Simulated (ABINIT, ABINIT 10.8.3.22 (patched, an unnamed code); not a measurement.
## Quasiparticle gap of KBr (Pm-3m) in ABINIT

Aim: the G0W0 gap of KBr (Pm-3m) on LDA, step by step.

Method: LDA and many-body steps on it, plane waves, in ABINIT 10.8.3.22 (patched build).

This is a report of a sequence of runs, with most program output left out.

## 1. Starting point

It takes space group Pm-3m (No. 221, cubic). Conventional cell: a = 4.043 Å, b = 4.043 Å, c = 4.043 Å, α = 90.00°, β = 90.00°, γ = 90.00°. Nearest to K lie 8 Br at 3.50 Å. Br has 8 K at 3.50 Å nearest. Farther neighbours and most contacts between anions are not listed.

Coordinates:

```cif
data_structure
_symmetry_space_group_name_H-M 'P 1'
_symmetry_Int_Tables_number 1
_cell_length_a 4.0435
_cell_length_b 4.0435
_cell_length_c 4.0435
_cell_angle_alpha 90.000
_cell_angle_beta 90.000
_cell_angle_gamma 90.000
_cell_volume 66.11
loop_
_atom_site_label
_atom_site_type_symbol
_atom_site_fract_x
_atom_site_fract_y
_atom_site_fract_z
_atom_site_occupancy
K1 K 0.00000 0.00000 0.00000 1
Br2 Br 0.50000 0.50000 0.50000 1
```

The cell and positions are those that the Materials Project relaxed with its own functionals (PBE, PBE+U or r2SCAN), kept fixed. This is not the form that KBr usually takes at ambient conditions.

## 2. Ground state

This step: ABINIT 10.8.3.22 (patched build); DFT, LDA, plane waves, norm-conserving pseudopotentials.

The ground-state density comes first.

Contents of run.abi:

```
acell 3*1.0 Angstrom
rprim 
  4.043499000000 0.000000000000 0.000000000000
  0.000000000000 4.043499000000 0.000000000000
  0.000000000000 0.000000000000 4.043499000000
ntypat 2
znucl 19 35
natom 2
typat 1 2
xred 
  0.000000000000 0.000000000000 0.000000000000
  0.500000000000 0.500000000000 0.500000000000
pp_dirpath "pseudos"
pseudos "K.upf, Br.upf"
ecut 32
ngkpt 6 6 6
nshiftk 1
shiftk 0 0 0
kptopt 1
chksymbreak 0
nband 13
occopt 1
tolvrs 1e-10
nstep 60
prtwf 0
optforces 0
optstress 0
indata_prefix "in"
outdata_prefix "out"
tmpdata_prefix "tmp"
```

Launch:

```
abinit run.abi > log
```

Wall time 24 s (1 MPI rank of Arm Neoverse V1, shared host); peak memory 0.08 GiB.

Numbers from this step:

- total energy: -1247.0285 eV
- gap: 3.473 eV
- k of the valence top: 0.5, 0.5, 0
- k of the conduction bottom: 0, 0, 0
- least direct gap: 3.741 eV

The gap is indirect, with the least direct gap 0.27 eV higher.

## 3. Bands along the symmetry lines

Levels along a band path, at the cheap level, show where the edges lie and whether the meshes to come will hold them.

Contents of run.abi:

```
acell 3*1.0 Angstrom
rprim 
  4.043499000000 0.000000000000 0.000000000000
  0.000000000000 4.043499000000 0.000000000000
  0.000000000000 0.000000000000 4.043499000000
ntypat 2
znucl 19 35
natom 2
typat 1 2
xred 
  0.000000000000 0.000000000000 0.000000000000
  0.500000000000 0.500000000000 0.500000000000
pp_dirpath "pseudos"
pseudos "K.upf, Br.upf"
ecut 32
iscf -2
irdden 1
kptopt 0
nkpt 50
kpt 
  0.00000000 0.00000000 0.00000000
  0.00000000 0.06250000 0.00000000
  0.00000000 0.12500000 0.00000000
  0.00000000 0.18750000 0.00000000
  0.00000000 0.25000000 0.00000000
  0.00000000 0.31250000 0.00000000
  0.00000000 0.37500000 0.00000000
  0.00000000 0.43750000 0.00000000
  0.00000000 0.50000000 0.00000000
  0.06250000 0.50000000 0.00000000
  0.12500000 0.50000000 0.00000000
  0.18750000 0.50000000 0.00000000
  0.25000000 0.50000000 0.00000000
  0.31250000 0.50000000 0.00000000
  0.37500000 0.50000000 0.00000000
  0.43750000 0.50000000 0.00000000
  0.50000000 0.50000000 0.00000000
  0.43750000 0.43750000 0.00000000
  0.37500000 0.37500000 0.00000000
  0.31250000 0.31250000 0.00000000
  0.25000000 0.25000000 0.00000000
  0.18750000 0.18750000 0.00000000
  0.12500000 0.12500000 0.00000000
  0.06250000 0.06250000 0.00000000
  0.00000000 0.00000000 0.00000000
  0.06250000 0.06250000 0.06250000
  0.12500000 0.12500000 0.12500000
  0.18750000 0.18750000 0.18750000
  0.25000000 0.25000000 0.25000000
  0.31250000 0.31250000 0.31250000
  0.37500000 0.37500000 0.37500000
  0.43750000 0.43750000 0.43750000
  0.50000000 0.50000000 0.50000000
  0.43750000 0.50000000 0.43750000
  0.37500000 0.50000000 0.37500000
  0.31250000 0.50000000 0.31250000
  0.25000000 0.50000000 0.25000000
  0.18750000 0.50000000 0.18750000
  0.12500000 0.50000000 0.12500000
  0.06250000 0.50000000 0.06250000
  0.00000000 0.50000000 0.00000000
  0.50000000 0.50000000 0.50000000
  0.50000000 0.50000000 0.43750000
  0.50000000 0.50000000 0.37500000
  0.50000000 0.50000000 0.31250000
  0.50000000 0.50000000 0.25000000
  0.50000000 0.50000000 0.18750000
  0.50000000 0.50000000 0.12500000
  0.50000000 0.50000000 0.06250000
  0.50000000 0.50000000 0.00000000
istwfk *1
nband 15
nbdbuf 2
tolwfr 1e-08
nstep 40
prtwf 0
prtvol 0
indata_prefix "in"
outdata_prefix "out"
tmpdata_prefix "tmp"
```

Launch:

```
abinit run.abi > log
```

The job ended after 53 s (1 MPI rank; peak memory 0.1 GiB).

This step gave:

- gap: 3.473 eV
- k of the valence top: 0.5, 0.5, 0
- k of the conduction bottom: 0, 0, 0
- least direct gap: 3.741 eV

The gap is 3.473 eV, as in the run before at this level.

The electronic bands at the labelled points (eV, zero at the top of the highest filled band; v1 is the highest filled band, c1 the lowest empty one):

```
    point      v4     v3     v2     v1    c1    c2    c3    c4
        Γ  -11.94  -0.27  -0.27  -0.27  3.47  5.59  5.59  9.48
  halfway  -11.87  -1.29  -0.26  -0.26  4.70  6.06  6.70  9.34
        X  -11.79  -2.02  -0.24  -0.24  6.14  6.90  7.35  8.72
  halfway  -11.91  -1.74  -0.90  -0.13  5.87  6.38  8.00  8.49
        M  -11.90  -1.42  -1.42   0.00  4.91  6.24  7.86  7.86
  halfway  -11.85  -1.25  -0.94  -0.19  5.44  6.33  7.40  8.55
        Γ  -11.94  -0.27  -0.27  -0.27  3.47  5.59  5.59  9.48
  halfway  -11.87  -1.09  -0.93  -0.93  6.31  7.14  7.14  7.80
        R  -12.05  -1.46  -1.46  -1.46  7.11  7.11  7.11  9.17
  halfway  -11.97  -1.59  -0.92  -0.81  6.29  6.88  7.35  8.17
        X  -11.79  -2.02  -0.24  -0.24  6.14  6.90  7.35  8.72
jump to R  -12.05  -1.46  -1.46  -1.46  7.11  7.11  7.11  9.17
  halfway  -11.98  -1.44  -1.44  -0.82  5.78  7.43  7.43  7.77
        M  -11.90  -1.42  -1.42   0.00  4.91  6.24  7.86  7.86
```

## 4. Empty states on the mesh, 2×2×2 mesh, 44 bands

The sums over transitions need many empty states on a uniform mesh; this step solves for them.

Contents of run.abi:

```
acell 3*1.0 Angstrom
rprim 
  4.043499000000 0.000000000000 0.000000000000
  0.000000000000 4.043499000000 0.000000000000
  0.000000000000 0.000000000000 4.043499000000
ntypat 2
znucl 19 35
natom 2
typat 1 2
xred 
  0.000000000000 0.000000000000 0.000000000000
  0.500000000000 0.500000000000 0.500000000000
pp_dirpath "pseudos"
pseudos "K.upf, Br.upf"
ecut 32
ngkpt 2 2 2
nshiftk 1
shiftk 0 0 0
kptopt 1
chksymbreak 0
iscf -2
irdden 1
istwfk *1
nband 44
nbdbuf 4
tolwfr 1e-09
nstep 60
prtvol 0
indata_prefix "in"
outdata_prefix "out"
tmpdata_prefix "tmp"
```

Launch:

```
abinit run.abi > log
```

Run time: 14 s. Hardware: 1 MPI rank; peak memory 0.07 GiB.

This step gave:

| Item | Value |
| --- | --- |
| gap | 3.473 eV |
| k of the valence top | 0.5, 0.5, 0 |
| k of the conduction bottom | 0, 0, 0 |
| least direct gap | 3.741 eV |
| k points computed | 4 |
| lowest point of the top converged band, above the valence top | 31.26 eV |

On this mesh the gap is 3.473 eV.

## 5. Screening, 2×2×2 mesh, 40 bands, screening to 98 eV

The RPA dielectric matrix is built and inverted for each q.

This step: RPA screening on LDA, plane waves, norm-conserving pseudopotentials.

run.abi, as its differences from that of step 4:

```diff
@@ -20,10 +20,11 @@
 chksymbreak 0
-iscf -2
-irdden 1
 istwfk *1
-nband 44
-nbdbuf 4
-tolwfr 1e-09
-nstep 60
-prtvol 0
+occopt 1
+irdwfk 1
+optdriver 3
+nband 40
+ecuteps 3.6
+inclvkb 2
+awtr 1
+symchi 1
 indata_prefix "in"
```

Launch:

```
abinit run.abi > log
```

Wall time 4.5 s (1 MPI rank); peak memory 0.12 GiB.

Numbers from this step:

```
ε∞ with local fields, on this mesh, along the program's q direction : 3.602
the same without local fields                                       : 4.249
plasma frequency                                                    : 18.27 eV
plane waves in the screening matrix                                 : 147
```

Local fields lower ε∞ by 15 %. On a Γ-centred mesh this coarse the value itself is usually too large, while a short band sum pulls it down.

## 6. Self-energy, 2×2×2 mesh, 40 bands, screening to 98 eV

The self-energy is evaluated for the states that the input lists, and the levels follow from it, in one-shot runs by the linearised quasiparticle equation.

This step: G0W0 on LDA, plane waves, norm-conserving pseudopotentials.

run.abi, as its differences from that of step 5:

```diff
@@ -23,8 +23,17 @@
 irdwfk 1
-optdriver 3
+optdriver 4
 nband 40
+gwcalctyp 0
+ecutsigx 32
+symsigma 1
+nkptgw 2
+kptgw 
+  0.5000000000 0.5000000000 0.0000000000
+  0.0000000000 0.0000000000 0.0000000000
+bdgw 
+  6 10
+  6 11
 ecuteps 3.6
-inclvkb 2
-awtr 1
-symchi 1
+irdscr 1
+ppmodel 1
 indata_prefix "in"
```

Launch:

```
abinit run.abi > log
```

Elapsed: 5 s, on 1 MPI rank; peak memory 0.14 GiB.

Numbers from this step:

* G0W0 gap on the points computed: 5.759 eV
* starting gap on the mesh: 3.473 eV
* k of the valence top: 0.5, 0.5, 0
* k of the conduction bottom: 0, 0, 0
* Z at the valence top: 0.81
* Z at the conduction bottom: 0.848
* least direct G0W0 gap on the computed points: 6.059 eV

The gap on the mesh goes from 3.47 eV to 5.76 eV, a correction of +2.29 eV.

Limits: finite bands, cutoff and mesh; no spin-orbit coupling; coarse k mesh. v1 is the top filled band, c1 the lowest empty one. The levels before and after the correction (eV, zero at the valence-band top of each column):

```
           conduction bottom  valence top
Kohn-Sham               3.47         0.00
     G0W0               5.76         0.00
```

```
                       level  energy (eV)
Kohn-Sham  (0.5 0.5 0) v3-v2       -1.420
Kohn-Sham     (0.5 0.5 0) v1        0.000
Kohn-Sham     (0.5 0.5 0) c1        4.912
Kohn-Sham     (0.5 0.5 0) c2        6.239
Kohn-Sham            Γ v3-v1       -0.268
Kohn-Sham               Γ c1        3.473
Kohn-Sham            Γ c2-c3        5.593
     G0W0  (0.5 0.5 0) v3-v2       -1.564
     G0W0     (0.5 0.5 0) v1        0.000
     G0W0     (0.5 0.5 0) c1        7.332
     G0W0     (0.5 0.5 0) c2        9.079
     G0W0            Γ v3-v1       -0.300
     G0W0               Γ c1        5.759
     G0W0            Γ c2-c3        8.263
```

## 7. Where the time went

Times are wall times on 1 MPI rank of Arm Neoverse V1, shared host, good to a factor of about two.

```
                          step   time  share  memory (GiB)
                  ground state   24 s   24 %          0.08
bands along the symmetry lines   53 s   52 %           0.1
      empty states on the mesh   14 s   14 %          0.07
                     screening  4.5 s    4 %          0.12
                   self-energy    5 s    5 %          0.14
```

## 8. What came out

```json
{
  "LDA gap": "3.47 eV, indirect",
  "G0W0 gap on the mesh": "5.76 eV",
  "GW settings": "2×2×2 mesh, 40 bands, screening to 98 eV, Godby-Needs plasmon pole",
  "known limits": "not at the basis limit; no spin-orbit coupling; coarse k mesh"
}
```

**Reading.** G0W0 moves the gap on the mesh from 3.47 eV to 5.76 eV (+2.29 eV), with Z of 0.81 and 0.85 at the edges. Local fields lower the RPA ε∞ on this mesh from 4.25 to 3.60; a Γ-centred mesh this coarse tends to raise both, most where the direct gap is narrow, while a short band sum lowers them. Only 2 of the mesh's irreducible points were corrected, so a valley elsewhere could overtake. The dearest step here is «bands along the symmetry lines». Bands and cutoff are finite, so the gap is not at the basis limit. The miss can reach some tenths of an eV and take either sign; the mesh is an error of its own. In the G0W0 run levels were corrected at 2 k points alone, so a gap called «on the mesh» is the least over those, and an edge elsewhere would be missed. The 2×2×2 mesh is coarse for this cell, which bears on the long-range parts of exchange and screening. The many-body steps are scalar-relativistic: spin-orbit coupling is not in them.

[Paths, hosts, dates, memory and timing lines, banners, echoed tables and standing remarks are left out of the program output.]

[Logs are printed without paths, hosts, clocks, repeated set-up lines and the standing remarks that a program may print on its own settings, such as how far it seeks lower states.]

[Runs of the session that timed out or met a known fault of the program may be left out.]

[Hosts, paths, dates, database ids (printed as entryN), source tags and the programs' standing remarks are cut or masked in the printed files.]

[G0W0 gaps are taken among the corrected bands and points alone; a level outside them can change the order at an edge.]

[Where the unnamed code stands beside ABINIT at settings called matched, ABINIT's density can come from a denser mesh and the files from another edition; pairs whose starting gaps differed by over 0.03 eV were left out, so agreement reads better than it is.]
